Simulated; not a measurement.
# ZnIn2S4 (Fd-3m): band gap by G0W0 on LDA, part 2 of 2

Wanted: the gap of ZnIn2S4 (Fd-3m) with a many-body correction, and the time that it takes.

LDA, then G0W0 on it, plane waves, PAW. Known limits of the many-body steps: finite bands, screening cutoff and k mesh; no spin-orbit coupling in G0W0; d shells not analysed.

So far. Step 2 (The LDA band structure): Over mesh and path the gap is 1.109 eV, from k = (0.300, 0.300, 0.600) to k = Γ. The least direct gap found is 1.218 eV, at k = Γ. On the 4×4×4 mesh alone the same run gives 1.112 eV, so that mesh misses an edge of LDA: 1.112 − 1.109 = +0.003 eV. Step 3 (The quasiparticle correction): Over all 8 irreducible mesh points the G0W0 gap is 2.193 eV, from k = (0.000, 0.250, -0.250) to k = Γ. The LDA gap of this run on the mesh is 1.113 eV.

In doubt: masses and optical values from hybrid runs of this build are listed as unsure (in some of the runs), which bears on the screening that GW takes from such a start.

### Step 4. Spin-orbit coupling in LDA

This run has two-component orbitals with spin-orbit coupling.

This step: DFT, LDA with spin-orbit coupling, plane waves, PAW.

input.yaml

```yaml
crystal:
  lattice:
    - [0.0, 5.295, 5.295]
    - [5.295, 0.0, 5.295]
    - [5.295, 5.295, 0.0]
  atoms:
    - { symbol: Zn, position: [0.5, 0.5, 0.5] }
    - { symbol: Zn, position: [0.75, 0.75, 0.75] }
    - { symbol: In, position: [0.125, 0.125, 0.125] }
    - { symbol: In, position: [0.625, 0.125, 0.125] }
    - { symbol: In, position: [0.125, 0.125, 0.625] }
    - { symbol: In, position: [0.125, 0.625, 0.125] }
    - { symbol: S, position: [0.3710358026, 0.3710358026, 0.3710358026] }
    - { symbol: S, position: [0.3631074078, 0.8789641974, 0.8789641974] }
    - { symbol: S, position: [0.3710358026, 0.3710358026, 0.8868925922] }
    - { symbol: S, position: [0.8789641974, 0.3631074078, 0.8789641974] }
    - { symbol: S, position: [0.8868925922, 0.3710358026, 0.3710358026] }
    - { symbol: S, position: [0.8789641974, 0.8789641974, 0.8789641974] }
    - { symbol: S, position: [0.3710358026, 0.8868925922, 0.3710358026] }
    - { symbol: S, position: [0.8789641974, 0.8789641974, 0.3631074078] }
kpoints:
  mp_grid: { grid: [4, 4, 4] }
  band_path:
    path:
      - [0.0, 0.0, 0.0]
      - [0.5, 0.0, 0.5]
      - [0.625, 0.25, 0.625]
      - [0.375, 0.375, 0.75]
      - [0.5, 0.5, 0.5]
      - [0.5, 0.25, 0.75]
      - [0.3, 0.3, 0.6]
    npoints: 1
hamiltonian:
  xc: lda
scf:
  occupations: { method: fermi_dirac, width: 0.02 }
  n_extra_bands: 16
magnetization:
  noncollinear: true
  spin_orbit: true
output:
  eigenvalues: true
```

On the command line:

```console
dft run input.yaml --threads 16 --pin off --max-ram 82944MiB --backend cuda --events-out ev --progress --plain --runs-dir out --devices 1 --max-vram 78GiB
```

Numbers of over 12 decimals in the logs are rounded to 6 here.

Log:

```text
[...]
GPUs: using 1 of 1 available (devices: 1).
[...]
non-collinear run that drives no moment, with spin-orbit: no starting moment large enough to seed its density (crystal.atoms[].spin), no starting occupations that ask for one, no magnetisation constraint and no magnetic field, so the semilocal B_xc is pinned to zero
[...]
Crystal: 14 atoms, lattice volume = 296.912 Å³
Basis set: ecut = 420 eV, 5817 PW (Γ)
Bands: 140, of which v1, the nominal top of the filled ones, is band 124 counted from 1 (123 counted from 0)
Symmetry: 48 space group operations + 48 with time reversal
[...]
k-points: 8 of 64
Projection manifold: j_resolved (fully-relativistic pseudo-atomic orbitals)
[...]
SCF iter   1: F=—  HF=-35294.849087 eV  |F-HF|=—  |Δ(HF+E_count)|=         —  Δρ=3.38e-2  dr2=2.75e0  dr2_m=0.00e0 (ungated)  ethr=3.10e-3  |M|=0.00e0 ∫|m|=0.00e0 μB  |m|>n=0.0e0 m-floor=0.0e0 τ_xc=0.0e0  β_m=0.30  ⟨swp⟩=7.4  Hψ=2841  notcnv=0
[...]
spin=Noncollinear: Resta preconditioning applied to the charge; magnetization (m_x, m_y, m_z) channels mix plain (no charge-response kernel on spin).
SCF iter   2: F=—  HF=-35294.369465 eV  |F-HF|=—  |Δ(HF+E_count)|=   4.80e-1  Δρ=2.27e-2  dr2=1.28e0  dr2_m=0.00e0 (ungated)  ethr=2.22e-3  |M|=0.00e0 ∫|m|=0.00e0 μB  |m|>n=0.0e0 m-floor=0.0e0 τ_xc=0.0e0  β_m=0.60  ⟨swp⟩=1.0  Hψ=664  notcnv=0  defer=10
[...]
SCF iter   4: F=—  HF=-35293.977175 eV  |F-HF|=—  |Δ(HF+E_count)|=   4.28e-2  Δρ=2.41e-3  dr2=1.55e-2  dr2_m=0.00e0 (ungated)  ethr=7.50e-5  |M|=0.00e0 ∫|m|=0.00e0 μB  |m|>n=0.0e0 m-floor=0.0e0 τ_xc=0.0e0  β_m=0.69  ⟨swp⟩=2.1  Hψ=971  notcnv=0  defer=60
[...]
SCF 1 converged in 9 iterations: F = -35293.976804 eV  dr2 = 7.03e-8
[...]
SCF converged after 9 iterations
[...]
```

Wall time 2 s (1 × NVIDIA GB200 (shared by 2 runs) with 16 threads of Arm Neoverse V2, shared host); peak memory 1.5 GiB; 8.3 s of CPU time.

Numbers from this step:

| Item | Value |
| --- | --- |
| gap | 1.111 eV |
| valence top at | k = (0.300, 0.300, 0.600) |
| conduction bottom at | Γ |
| least direct gap | 1.200 eV |

Over mesh and listed points the gap is 1.111 eV, from k = (0.300, 0.300, 0.600) to k = Γ. The least direct gap found is 1.200 eV, at k = Γ. On the 4×4×4 mesh alone the same run gives 1.113 eV, so that mesh misses an edge of LDA+SOC: 1.113 − 1.111 = +0.002 eV. LDA+SOC against LDA: 1.111 − 1.109 = +0.002 eV, with the same mesh, set of files (read in its fully relativistic form for the spin-orbit run) and cutoff, and both edges at the same k points. The spin-orbit run sees mesh and listed points alone, so its gap is an upper bound: the coupling can move an edge off these points, and the change over the zone, its sign included where it is small, is not known.

### Step 5. Side by side

Each gap is the least one over the points named; times are wall times on shared hosts, not benchmarks. A G0W0 time includes the run's own self-consistent start. Runs with listed points see these and the mesh alone, so an edge that moves elsewhere is missed. Rows marked * are further runs, not shown as steps, whose inputs differ from the G0W0 step on the same start in the columns given; solver thresholds can differ too.

```
    level   mesh       files, cutoff  bands summed, screening                         points  gap (eV)             valence top  conduction bottom  least direct gap (eV)     time
      LDA  4×4×4  soft_2 PAW, 420 eV                        -                  mesh and path     1.109   (0.300, 0.300, 0.600)                  Γ                  1.218      2 s
  LDA+SOC  4×4×4  soft_2 PAW, 420 eV                        -         mesh and listed points     1.111   (0.300, 0.300, 0.600)                  Γ                  1.200      2 s
G0W0@LDA*  4×4×4    hard PAW, 710 eV              863, 110 eV  all 8 irreducible mesh points     2.199  (0.000, 0.250, -0.250)                  Γ                  2.313     37 s
G0W0@LDA*  4×4×4    hard PAW, 710 eV             1580, 170 eV  all 8 irreducible mesh points     2.192  (0.000, 0.250, -0.250)                  Γ                  2.308     92 s
 G0W0@LDA  4×4×4    hard PAW, 710 eV             3077, 270 eV  all 8 irreducible mesh points     2.193  (0.000, 0.250, -0.250)                  Γ                  2.308  6.4 min
```

### Step 6. Summary of results

```json
{
 "LDA gap over mesh and path": "1.109 eV, from k = (0.300, 0.300, 0.600) to k = Γ",
 "G0W0@LDA gap over all 8 irreducible mesh points": "2.193 eV, from k = (0.000, 0.250, -0.250) to k = Γ",
 "LDA+SOC gap over mesh and listed points": "1.111 eV",
 "GW settings": "4×4×4 mesh, 2991 empty bands, screening to 270 eV, hard PAW files",
 "known limits": "finite bands, screening cutoff and k mesh; no spin-orbit coupling in G0W0; d shells not analysed"
}
```

What this shows: Over all 8 irreducible mesh points the G0W0 gap is 2.193 eV, from k = (0.000, 0.250, -0.250) to k = Γ. The LDA gap of this run on the mesh is 1.113 eV. The two states that bound the G0W0 gap lie that far apart at the start, so the correction of the gap is 2.193 − 1.113 = +1.080 eV. The valence state moves by 6.793 − 7.459 = −0.666 eV and the conduction state by 8.986 − 8.572 = +0.414 eV, on the run's own scale; with 863 bands the edge states move by −0.391 and +0.694 eV, so the split between the edges depends on the bands and cutoff. Over mesh and path, LDA puts the valence top at k = (0.300, 0.300, 0.600), where no G0W0 correction was computed. The G0W0 gap over the whole zone is therefore not known from this run; at its settings it can only be equal to or under the 2.193 eV found, and no correction is carried over from another point. For the start itself the gap is 1.109 eV over mesh and path and 1.113 eV on the mesh of the G0W0 run, in runs that differ in files (soft_2 PAW and hard PAW) and plane-wave cutoff (420 eV and 710 eV). From 863 bands and 110 eV to 3077 bands and 270 eV the gap moves by 2.193 − 2.199 = −0.006 eV (rung by rung 2.199, 2.192, 2.193 eV); bands and screening cutoff rise together, so their parts are not told apart. The three highest rungs (2.199, 2.192, 2.193 eV) lie within 0.01 eV and show no trend, so no line is drawn. G0W0 on other starts in this series, not shown as steps and not all at these settings: 2.844 eV on HSE06 (4×4×4, hard PAW, 1580 bands, 170 eV) and 3.022 eV on PBE0 (4×4×4, hard PAW, 1580 bands, 170 eV). LDA+SOC against LDA: 1.111 − 1.109 = +0.002 eV, with the same mesh, set of files (read in its fully relativistic form for the spin-orbit run) and cutoff, and both edges at the same k points. The spin-orbit run sees mesh and listed points alone, so its gap is an upper bound: the coupling can move an edge off these points, and the change over the zone, its sign included where it is small, is not known. What spin-orbit coupling does to the G0W0 levels was not computed, so no sum with the G0W0 gap is formed. The G0W0 runs are scalar-relativistic. One-shot GW is known to converge slowly in bands for compounds with shallow d shells. The cell holds In and Zn; the filling of the d shell and its place against the gap were not analysed here. No pair of G0W0 runs that differ in the mesh alone is shown (4×4×4 is a supercell whose nearest images lie 30 Å apart), so the error from the mesh is not known here. G0W0 is shown with one set of atomic data (hard PAW), so the error from the files is not known here.

[Paths, hosts, dates, memory and timing lines, banners, echoed tables and standing remarks are left out of the program output.]

[Logs are printed without paths, hosts, clocks, repeated set-up lines and the standing remarks that a program may print on its own settings, such as how far it seeks lower states.]

[Runs of the session that timed out or met a known fault of the program may be left out.]

[Cells called generated may have been cut or substituted from an entry of the Crystallography Open Database or the Materials Project.]

[Hosts, paths, dates, database ids (printed as entryN), source tags and the programs' standing remarks are cut or masked in the printed files.]

[Where an RPA ε∞ is given, it is that of the G0W0 mesh and is not shown converged in it. Names of k-points follow the symmetry that the program found, which can be lower than the space group named. Band edges on a path are those of the sampled points; other points can move an edge, and change direct to indirect where valleys lie close.]

[Hybrid gaps are those of their k-mesh and are not shown converged in it.]
